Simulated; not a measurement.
# Calculated records

```
! title: TaC (Fm-3m): from the cell to its phonons
! method: DFT PBEsol, scalar-relativistic, plane waves, PAW; PAW set soft_1
! program: unnamed code
! settings of one run: cutoff 420 eV, 16×16×16 k-mesh, 4×4×4 q-mesh, Methfessel-Paxton occupations, smearing width 0.2 eV, PAW set soft 1
! cost: 2 runs, 4.2 min in all on 4 threads of Intel Xeon Platinum 8375C at 2.90GHz (Ice Lake), shared host (the runs of this entry)
! notes: The database entry behind the starting cell differs from later determinations by our own check (0.1 to 0.3 % short, probably kX units). With no gap, or one that is small against the smearing, the frequencies hang on the k mesh and the smearing, most of all near Kohn anomalies. The phonon runs are without spin polarisation, although the cell has an odd electron count. Spin-orbit coupling is left out, which can matter for the heavy elements here. The PAW files were made for PBE and serve the other functionals too. These are harmonic frequencies at zero temperature: anharmonic shifts, linewidths and thermal expansion are left out.
! space group (within 0.01 Å): Fm-3m
! volume per atom: 10.9 Å³
! electronic character: no gap on this mesh
! highest optical mode at the zone centre (no LO-TO term): 565 cm⁻¹
! lowest optical zone-centre mode: 565 cm⁻¹
! lowest mode on the q mesh (acoustic modes at Γ apart): 98.8 cm⁻¹
! highest frequency on the path or at a solved wavevector: 697 cm⁻¹
! zero-point energy per atom: 71.3 meV
! heat capacity at 300 K: 18.2 J/(mol atoms K)
! vibrational entropy at 300 K: 20.4 J/(mol atoms K)
! Debye temperature (second moment): 843 K
! imaginary modes on the 4×4×4 q mesh: none
CELL_PARAMETERS angstrom
0.00000 2.21976 2.21976
2.21976 0.00000 2.21976
2.21976 2.21976 0.00000
ATOMIC_POSITIONS crystal
Ta 0.00000 0.00000 0.00000
C 0.50000 0.50000 0.50000
```

[Logs are printed without paths, hosts, clocks, repeated set-up lines and the standing remarks that a program may print on its own settings, such as how far it seeks lower states.]

[Hosts, paths, dates, database ids (printed as entryN), source tags and the programs' standing remarks are cut or masked in the printed files.]
